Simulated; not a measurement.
# H_i (8-fold void) in Al2O3 (R-3c), charge −1, part 3 of 3

Aim: the structure, spin and electronic states of H_i (8-fold void) in Al2O3 (R-3c) with charge −1. The model is a cell of 80 host atoms with 1 H put in.

Plane-wave PAW DFT, PBEsol; relaxation and single points of a defect supercell at fixed charge in a uniform background.

So far. Step 3 (Levels and charges at this geometry): Under PBEsol at one point at (¼, ¼, ¼), the highest filled state is spread over 4 of 81 atoms, and the lowest empty one, 3.64 eV above it, is spread over 79 of 81 atoms.

## 4. A variation

Level of this step: plane-wave PAW DFT, PBEsol; relaxation of a defect supercell at fixed charge, one choice changed.

The first relaxation is repeated from another random start, with a change in its input.

File qm1.try1/input.yaml:

```yaml
crystal:
  lattice:
    - [4.77386743, 2.75619364, 8.67653806]
    - [-4.77386743, 2.75619364, 8.67653806]
    - [0.0, -5.51238729, 8.67653806]
  atoms:
    - { symbol: Al, position: [0.32396044, 0.32396044, 0.32396044] }
    - { symbol: Al, position: [0.42603956, 0.42603956, 0.42603956] }
[... 7 atom lines left out ...]
    - { symbol: O, position: [0.27792988, 0.47207012, 0.125] }
[... 1 atom line left out ...]
    - { symbol: Al, position: [0.42603956, 0.42603956, 0.92603956] }
[... 11 atom lines left out ...]
    - { symbol: Al, position: [0.17603956, 0.67603956, 0.17603956] }
[... 3 atom lines left out ...]
    - { symbol: O, position: [0.375, 0.72207012, 0.02792988] }
[... 7 atom lines left out ...]
    - { symbol: O, position: [0.47207012, 0.625, 0.77792988] }
[... 7 atom lines left out ...]
    - { symbol: Al, position: [0.67603956, 0.17603956, 0.17603956] }
[... 2 atom lines left out ...]
    - { symbol: O, position: [0.52792988, 0.375, 0.22207012] }
[... 11 atom lines left out ...]
    - { symbol: O, position: [0.625, 0.27792988, 0.97207012] }
[... 3 atom lines left out ...]
    - { symbol: Al, position: [0.57396044, 0.57396044, 0.07396044] }
[... 11 atom lines left out ...]
    - { symbol: O, position: [0.72207012, 0.52792988, 0.875] }
[... 5 atom lines left out ...]
    - { symbol: H, position: [0.494839, 0.495925, 0.009237] }
  host:
    repeats: [2, 2, 2]
    atoms:
      - { symbol: Al, position: [0.64792089, 0.64792089, 0.64792089] }
      - { symbol: Al, position: [0.85207911, 0.85207911, 0.85207911] }
      # ... 8 more atoms of the perfect host
total_charge: -1
basis:
  ecutwfc: 420
  xc_grid: 2
hamiltonian:
  xc: pbesol
kpoints:
  mp_grid: { grid: [1, 1, 1], shift: [0.25, 0.25, 0.25] }
scf:
  occupations: { method: fixed }
  max_iter: 60
output:
  forces: true
  charged_corrections:
    epsilon: [3.3, 3.3, 3.26]
    static_epsilon: [9.72, 9.72, 11.81]
    defect_position: [0.494839, 0.495925, 0.009237]
relax:
  f_tol: 0.01
  max_steps: 40
  random_displacement: { amplitude: 0.08, seed: 4158 }
  constraints:
    - { sites: [1, 2, 3, 4, 5, 6, 7, 8, 10, 12, 13, 14, 15, 16, 17, 18, 19, 20, 21, 22, 24, 25, 26, 28, 29, 30, 31, 32, 33, 34, 36, 37, 38, 39, 40, 41, 42, 44, 45, 47, 48, 49, 50, 51, 52, 53, 54, 55, 56, 57, 59, 60, 61, 63, 64, 65, 66, 67, 68, 69, 70, 71, 72, 73, 75, 76, 77, 78, 79], fix: xyz }
```

Command:

```bash
$ dft run input.yaml --threads 2 --pin off --max-ram 3768MiB --backend cpu --events-out ev --progress --plain --runs-dir out
```

Numbers of over 12 decimals in the logs are rounded to 6 here.

Output:

```text
[...]
Crystal: 81 atoms, lattice volume = 684.980 Å³
Basis set: ecut = 420 eV, 13367 PW (Γ), exchange–correlation on 144×144×144 points (8 copies of the dense FFT grid, shifted against one another)
Bands: 274, of which v1, the nominal top of the filled ones, is band 193 counted from 1 (192 counted from 0)
Symmetry: 1 space group operations
k-points: 1
[...]
SCF iter   1: F=—  HF=-43831.238850 eV  |F-HF|=—  |Δ(HF+E_count)|=         —  Δρ=2.87e-2  dr2=7.69e0  ethr=1.77e-3  ⟨swp⟩=5.0  Hψ=879  notcnv=0  defer=79
[...]
SCF iter   3: F=—  HF=-43828.911096 eV  |F-HF|=—  |Δ(HF+E_count)|=   1.20e-1  Δρ=4.60e-3  dr2=1.55e-1  ethr=1.69e-4  ⟨swp⟩=3.0  Hψ=292  notcnv=0  defer=55
automatic band count: iteration 3 solves 250 bands in place of 274: the levels show a gap, and the empty bands left out lie too high to hold charge; the band table lists the bands solved (type scf.n_extra_bands for more)
SCF iter   4: F=—  HF=-43828.895768 eV  |F-HF|=—  |Δ(HF+E_count)|=   1.53e-2  Δρ=1.61e-3  dr2=2.41e-2  ethr=4.02e-5  ⟨swp⟩=3.0  Hψ=262  notcnv=0  defer=55
[...]
SCF iter   9: F=-43828.892481 eV  HF=-43828.892483 eV  |F-HF|=1.63e-6  |Δ(HF+E_count)|=   1.70e-6  Δρ=1.28e-5  dr2=2.05e-6  ethr=6.48e-10  ⟨swp⟩=2.0  Hψ=910  notcnv=0
SCF 1 converged in 9 iterations: F = -43828.892481 eV  dr2 = 2.05e-6
[...]
relax step   1: F+E_penalty+E_count = -43828.89248130 eV  Δ(F+E_penalty+E_count) = +0.000e0 eV  max|allowed force component| = 3.738e0 eV/Å  Δτ_max = 0.0000 Å  (9 SCF iters, dr2 threshold 2.50e-6 eV, accepted)
[...]
[... 15 atoms left out ...]
  atom  28  O     -0.00022251    -0.00053296    -0.00110652
  [... 7 atoms left out ...]
  atom  36  O      0.00022483     0.00048431     0.00006540
  [... 10 atoms left out ...]
  atom  47  O     -0.00104779    -0.00061103    -0.00094225
  [... 11 atoms left out ...]
  atom  59  O      0.00072460    -0.00050002     0.00047566
  [... 3 atoms left out ...]
  atom  63  Al     0.00113563     0.00127924    -0.00064527
  [... 11 atoms left out ...]
  atom  75  O      0.00069789    -0.00100433     0.00008576
  [... 5 atoms left out ...]
  atom  81  H     -0.00128551     0.00099507     0.00305097
  max |Σ_I F_I| component: 1.16e-5 eV/Å
[...]
E_corr1          = +0.100670  (monopole, in the medium of both constants, with the held ions' static answer)
[...]
--- Band table (eV) ---
[...]
--- Relaxed structure (7 steps of the walk, 7 accepted, 0 SCFs on fresh bases) ---
  F+E_penalty+E_count = -43831.31279032 eV   max|allowed force component| = 3.051e-3 eV/Å
  atoms:
    - { symbol: Al, position: [0.323999, 0.323130, 0.325616] }
    - { symbol: Al, position: [0.42603956, 0.42603956, 0.426040] }
[...]
- { symbol: O, position: [0.262401, 0.468762, 0.137397] }
    [... 1 atom left out ...]
    - { symbol: Al, position: [0.433798, 0.433863, 0.934498] }
[...]
- { symbol: O, position: [0.362808, 0.737297, 0.031168] }
[...]
- { symbol: O, position: [0.469148, 0.636677, 0.762594] }
[...]
- { symbol: O, position: [0.531196, 0.362629, 0.237584] }
    [... 11 atoms left out ...]
    - { symbol: O, position: [0.636842, 0.262325, 0.969149] }
    [... 3 atoms left out ...]
    - { symbol: Al, position: [0.565596, 0.565707, 0.066310] }
    [... 11 atoms left out ...]
    - { symbol: O, position: [0.737349, 0.530833, 0.863331] }
    [... 5 atoms left out ...]
    - { symbol: H, position: [0.499941, 0.499750, 0.000115] }
[key lines of the parts left out:]
SCF converged after 5 iterations
Free energy (F): -43831.312790 eV
Fermi energy:    10.749327 eV
```

Wall time 87 s (2 threads of Arm Neoverse V2, shared host); peak memory 1.3 GiB.

The run converged with other settings, drawn as a test and not checked for convergence; the results below rest on the first set.

What was changed: neighbours alone relax (within 2.8 A).

Its energy stands 0.259 eV above that of the sound run.

From the caveats of place-levels on the PBEsol run of this state at one point at (¼, ¼, ¼), each cut to its opening words:

- charge −1: how wide its charge is, is not read beside other atoms or cores, and a band state would take no correction

## 5. Results

| Property | Result |
| --- | --- |
| charge | −1 |
| total moment | none, the run has no spin polarisation |
| energy gained in the first finished relaxation of this state as set up | 6.88 eV, from the start as set up |
| largest displacement from the places given at the start | 0.25 Å |
| neighbours of H81 | Al 1.67, Al 1.67, O 2.13, O 2.13, O 2.13, O 2.13, O 2.13, O 2.13 Å |
| correction by place-levels, image charge and alignment (PBEsol) | 0.15 eV |
| highest filled state at the first k-point | spread over 4 of 81 atoms |
| lowest empty state at the first k-point | 3.64 eV above it, spread over 79 of 81 atoms |

What this shows: At charge −1 the cell relaxes by 6.88 eV from its start (a figure that depends in part on that start) in its first finished relaxation; after the last one (PBEsol) atoms stand up to 0.25 Å from the places given at the start; at the first k-point the highest filled state is spread over 4 of 81 atoms and the lowest empty one lies 3.64 eV above it. place-levels (PBEsol) holds charge −1 at 0 μB, and puts (0/−1) at 3.73 eV (no change of the lowest state) above the valence top, with a gap of 6.03 eV. The energy fell by 6.878 eV from the randomly displaced start; against the sites as typed, Al12 ends farthest off, by 0.25 Å, once the mean shift is taken out. Limits: one k-point off the zone centre stands for the whole zone; PBEsol makes the gap too small and tends to spread out bound carriers.

[Logs are printed without paths, hosts, clocks, repeated set-up lines and the standing remarks that a program may print on its own settings, such as how far it seeks lower states.]

[Hosts, paths, dates, database ids (printed as entryN), source tags and the programs' standing remarks are cut or masked in the printed files.]

[A defect's name tells the site on which it was built; relaxed atoms can leave that site.]

[For some hosts the program warned that the k-mesh of the response run may be too coarse for force constants and the static dielectric constant; such warnings are not shown here.]
